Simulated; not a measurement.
The system is LiBr (Fm-3m), space group Fm-3m.

```cif
data_structure
_symmetry_space_group_name_H-M 'P 1'
_symmetry_Int_Tables_number 1
_cell_length_a 3.7548
_cell_length_b 3.7548
_cell_length_c 3.7548
_cell_angle_alpha 60.000
_cell_angle_beta 60.000
_cell_angle_gamma 60.000
_cell_volume 37.43
loop_
_atom_site_label
_atom_site_type_symbol
_atom_site_fract_x
_atom_site_fract_y
_atom_site_fract_z
_atom_site_occupancy
Li1 Li 0.00000 0.00000 0.00000 1
Br2 Br 0.50000 0.50000 0.50000 1
```

Method: DFT LDA, scalar-relativistic, plane waves, PAW; PAW set soft_1. Run with cutoff 420 eV, 8×8×8 k-mesh, fixed occupations, PAW set soft 1. The PAW files were made for PBE and serve the other functionals too.

What does the calculation give for the static dielectric tensor (ions relaxed, fixed cell)?

Cubic symmetry reduces a second-rank tensor to one number. Polar modes add to the electronic screening, so the static value lies above ε∞ (3.69 on average), here by 7.88. The static dielectric tensor (ions relaxed, fixed cell) is isotropic, 11.57.

Static dielectric tensor (ions relaxed, fixed cell):

```
11.57  0.00  0.00
 0.00 11.57  0.00
 0.00  0.00 11.57
```

Run time: 32 s on 4 threads of Arm Neoverse V1, shared host (DFPT phonons and Raman tensors, LDA, LiBr, 2 atoms, k-mesh 8×8×8, cutoff 420 eV).

[Logs are printed without paths, hosts, clocks, repeated set-up lines and the standing remarks that a program may print on its own settings, such as how far it seeks lower states.]

[Hosts, paths, dates, database ids (printed as entryN), source tags and the programs' standing remarks are cut or masked in the printed files.]
